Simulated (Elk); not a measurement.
# CrPdO2: a ladder in all numerical settings together, part 2 of 2

Wanted: the cheapest choice of all numerical settings together that holds the magnetic results of CrPdO2.

Elk 11.2.3 (patched build); PBE with U = 3.00 eV, J = 0.90 eV on Cr d (around mean field); all-electron APW+lo, Dirac cores, scalar-relativistic bands.

So far, largest spin moment in the muffin-tin sphere (μB): step 2 (rung 1 (rgkmax 5, mesh 4×4×4), start ferro +) 0.814.

## 3. Rung 2 (rgkmax 6, mesh 6×6×6), start ferro +

elk.in reads:

```
tasks
  0

xctype
  20

rgkmax
  6.0

nempty
  6

swidth
  0.003

reducebf
  0.6

epsengy
  1e-05

maxscl
  100

lmaxi
  2

lmaxapw
  6

lmaxo
  6

gmaxvr
  12.0

spinpol
  .true.

sppath
  './'

avec
  2.78178322832 1.60606329560 11.37501297425
  -2.78178322832 1.60606329560 11.37501297425
  0.00000000000 -3.21212659139 11.37501297425

atoms
  3
  'Cr.in'
  1
  0.5000000000 0.5000000000 0.5000000000   0.000000 0.000000 -0.300000
  'Pd.in'
  1
  0.0000000000 0.0000000000 0.0000000000   0.000000 0.000000 0.000000
  'O.in'
  2
  0.8886740900 0.8886740900 0.8886740900   0.000000 0.000000 0.000000
  0.1113259100 0.1113259100 0.1113259100   0.000000 0.000000 0.000000

ngridk
  6 6 6

dft+u
  2 1
  1 2 0.110248 0.033074
```

The run is started by

```console
$ OMP_NUM_THREADS=2 elk
```

Numbers of over 12 decimals in the logs are rounded to 6 here.

The program printed:

```text
Warning(init1): few empty states an atom for a second variation :    6.000000000
 they are its basis, with spin, DFT+U, afieldc (12 by default), in Hartree-Fock and RDMFT; 30 and more for pressures
Warning(gndstate): forces or DFT+U at lmaxo under 8 : 6
  [figures from our tests cut]: type lmaxo 8 and lmaxapw 10

--- INFO.OUT ---
┌─────────────────────────┐
│ Elk code version 11.2.3 │
└─────────────────────────┘

All units are atomic (Hartree, Bohr, etc.)

┌─────────────────────────────────────────────────┐
│ Ground-state run starting from atomic densities │
└─────────────────────────────────────────────────┘

Lattice vectors :
   2.781783228       1.606063296       11.37501297
  -2.781783228       1.606063296       11.37501297
   0.000000000      -3.212126591       11.37501297

Species : 1 (Cr)
 muffin-tin radius :    2.242876965
 atomic positions (lattice), magnetic fields (Cartesian) :
  1 :   0.00000000  0.00000000  0.00000000    0.00000000  0.00000000 -0.30000000

Species : 2 (Pd)
 muffin-tin radius :    2.215318780
 atomic positions (lattice), magnetic fields (Cartesian) :
  1 :   0.50000000  0.50000000  0.50000000    0.00000000  0.00000000  0.00000000

Species : 3 (O)
 muffin-tin radius :    1.433275229
 atomic positions (lattice), magnetic fields (Cartesian) :
  1 :   0.38867409  0.38867409  0.38867409    0.00000000  0.00000000  0.00000000
  2 :  -0.38867409 -0.38867409 -0.38867409    0.00000000  0.00000000  0.00000000

Total number of atoms per unit cell :    4
Total muffin-tin volume :    117.4681634
 ratio of muffin-tin to unit cell volume :   0.3852397445

Spin treatment :
 spin-polarised
 global magnetic field (Cartesian) :    0.000000000       0.000000000       0.000000000
 collinear magnetisation in z-direction

[...]
electron-nuclear            :     -13577.269633586
 Hartree                     :      1842.1860780855
 Madelung                    :     -7564.7508145791
 xc potential                :     -273.29425296451
 xc effective B-field        :    -0.166418
 external B-field            :      0.000000
 exchange                    :     -206.03284245222
 correlation                 :     -4.081172
 DFT+U                       :     0.34331235893025E-01
 electron entropic           :    -0.58322449854433E-03
 total energy                :     -6248.4424381009
 (external B-field energy excluded from total)

Density of states at Fermi energy :    16.07680764
 (states/Hartree/unit cell)

Estimated indirect band gap :   0.2265165939E-01
 from k-point 4 to k-point 22
Estimated direct band gap   :   0.2375505780E-01
 at k-point 13

Charges :
 core                        :    42.00000000
 valence                     :    44.00000000
 interstitial                :    6.352529691
 muffin-tins (core leakage)
  species : 1 (Cr)
   atom 1                    :    22.51163842     ( -0.2195048694E-06)
  species : 2 (Pd)
   atom 1                    :    43.93109970     ( -0.4994844112E-06)
  species : 3 (O)
   atom 1                    :    6.602366098     (  0.5802386978E-06)
   atom 2                    :    6.602366098     (  0.5802386978E-06)
 total in muffin-tins        :    79.64747031
 total calculated charge     :    85.99725111
 total charge                :    86.00000000
 error                       :   0.2748891811E-02

Moments :
 interstitial                :   0.2078561698
 muffin-tins
  species : 1 (Cr)
   atom 1                    :    2.557891549
  species : 2 (Pd)
   atom 1                    :   0.8998523175E-01
  species : 3 (O)
   atom 1                    :   0.6713060520E-01
   atom 2                    :   0.6713060520E-01
 total in muffin-tins        :    2.782137991
 total moment                :    2.989994161

┌──────────────────────────────┐
│ Self-consistent loop stopped │
└──────────────────────────────┘

Warning : forces or DFT+U at lmaxo under 8 : 6

Wrote STATE.OUT
```

The job ended after 2.5 min (2 threads of Arm Neoverse V2, shared host; peak memory 0.22 GiB).

Spin moment in the muffin-tin sphere by atom:

```
atom  spin moment in the muffin-tin sphere (μB)
 Cr1                                       2.56
 Pd2                                       0.09
  O3                                       0.07
  O4                                       0.07
```

This step gave:

```
magnetization : 2.990 μB
final state   : ferromagnetic
```

The largest moment moves by +1.74 μB from rung 1, at 3.9 times its CPU time.

## 4. Rung 3 (rgkmax 7, mesh 8×8×8), start ferro +

Edit elk.in of step 3 so:

```diff
@@ -7,6 +7,6 @@
 rgkmax
-  6.0
+  7.0
 
 nempty
-  6
+  10
 
@@ -28,3 +28,3 @@
 lmaxapw
-  6
+  8
 
@@ -61,3 +61,3 @@
 ngridk
-  6 6 6
+  8 8 8
```

The run is started by

```console
$ OMP_NUM_THREADS=2 elk
```

The program printed:

```text
Warning(init1): few empty states an atom for a second variation :    10.00000000
 they are its basis, with spin, DFT+U, afieldc (12 by default), in Hartree-Fock and RDMFT; 30 and more for pressures
Warning(gndstate): forces or DFT+U at lmaxo under 8 : 6
  [figures from our tests cut]: type lmaxo 8 and lmaxapw 10

--- INFO.OUT ---
┌─────────────────────────┐
│ Elk code version 11.2.3 │
└─────────────────────────┘

All units are atomic (Hartree, Bohr, etc.)

┌─────────────────────────────────────────────────┐
[...]
error                       :   0.4175889129E-02

Moments :
 interstitial                :   0.1850181959
 muffin-tins
  species : 1 (Cr)
   atom 1                    :    2.560743011
  species : 2 (Pd)
   atom 1                    :   0.2906157902E-01
  species : 3 (O)
   atom 1                    :   0.6976439057E-01
   atom 2                    :   0.6976439057E-01
 total in muffin-tins        :    2.729333371
 total moment                :    2.914351567

┌──────────────────────────────┐
│ Self-consistent loop stopped │
└──────────────────────────────┘

Warning : forces or DFT+U at lmaxo under 8 : 6

Wrote STATE.OUT

[key lines of the parts left out:]
total energy                :     -6248.5142293617
```

The job ended after 7.5 min (2 threads; peak memory 0.26 GiB).

This step gave:

| Quantity | Value |
| --- | --- |
| magnetization | 2.914 μB |
| final state | ferromagnetic |
| largest moment | 2.561 μB |

The largest moment is that of rung 2, at 3.0 times its CPU time.

## 5. Rung 4 (rgkmax 8, mesh 10×10×10), start ferro +

Edit elk.in of step 4 so:

```diff
@@ -7,6 +7,6 @@
 rgkmax
-  7.0
+  8.0
 
 nempty
-  10
+  16
 
@@ -28,9 +28,9 @@
 lmaxapw
+  10
+
+lmaxo
   8
 
-lmaxo
-  6
-
 gmaxvr
-  12.0
+  16.0
 
@@ -61,3 +61,3 @@
 ngridk
-  8 8 8
+  10 10 10
```

The run is started by

```console
$ OMP_NUM_THREADS=2 elk
```

The program printed:

```text
┌─────────────────────────┐
│ Elk code version 11.2.3 │
└─────────────────────────┘

All units are atomic (Hartree, Bohr, etc.)

┌─────────────────────────────────────────────────┐
│ Ground-state run starting from atomic densities │
└─────────────────────────────────────────────────┘

Lattice vectors :
   2.781783228       1.606063296       11.37501297
  -2.781783228       1.606063296       11.37501297
   0.000000000      -3.212126591       11.37501297

Species : 1 (Cr)
 muffin-tin radius :    2.242876965
[...]
total charge                :    86.00000000
 error                       :   0.8966318666E-03

Moments :
 interstitial                :   0.1766249543
 muffin-tins
  species : 1 (Cr)
   atom 1                    :    2.557593202
  species : 2 (Pd)
   atom 1                    :  -0.3178494059E-02
  species : 3 (O)
   atom 1                    :   0.7307311471E-01
   atom 2                    :   0.7307311471E-01
 total in muffin-tins        :    2.700560938
 total moment                :    2.877185892

┌──────────────────────────────┐
│ Self-consistent loop stopped │
└──────────────────────────────┘

Wrote STATE.OUT

[key lines of the parts left out:]
total energy                :     -6248.5338144319
```

The job ended after 37 min (2 threads; peak memory 0.45 GiB; 72 min of CPU time).

Numbers from this step:

```yaml
magnetization: 2.877 μB
final_state: ferromagnetic
largest_moment: 2.558 μB
```

The largest moment is that of rung 3, at 4.9 times its CPU time.

## 6. Side by side

Ladder, by row:

```
rung  rgkmax      mesh  empty states an atom  state from the first start  moment, first (μB)  CPU time (s)
   1       5     4x4x4                     4               ferromagnetic              0.8139         75.77
   2       6     6x6x6                     6               ferromagnetic               2.558         294.3
   3       7     8x8x8                    10               ferromagnetic               2.561           882
   4       8  10x10x10                    16               ferromagnetic               2.558          4290
```

## 7. Outcome

```
range of the moment in the table, first start             : 0.814 to 2.56 μB
range of CPU time                                         : 76 s to 72 min
first rung from which all stay within 0.03 μB of the last : 2
```

From rung 2 on the result stays within 0.0032 μB of the last rung, inside the margin of 0.03 μB set for it, at 6.9 % of the last rung's cost. Only the parallel start was run, so no other order was compared. The net moment is no whole number, as in a metal, where a U can create or inflate moments that the crystal lacks. With a GGA and lmaxo under 10 this build's totals carry angular errors that reach some ten meV an atom in oxides, so smaller differences are in doubt.

[Logs and program files are shortened in this print: banners, set-up blocks, solver, clock and traceback lines can be left out without a mark of their own.]

[Logs are printed without paths, hosts, clocks, repeated set-up lines and the standing remarks that a program may print on its own settings, such as how far it seeks lower states.]

[Hosts, paths, dates, database ids (printed as entryN), source tags and the programs' standing remarks are cut or masked in the printed files.]

[Where a cell is said to come from a database of computed structures, the database is the Materials Project.]
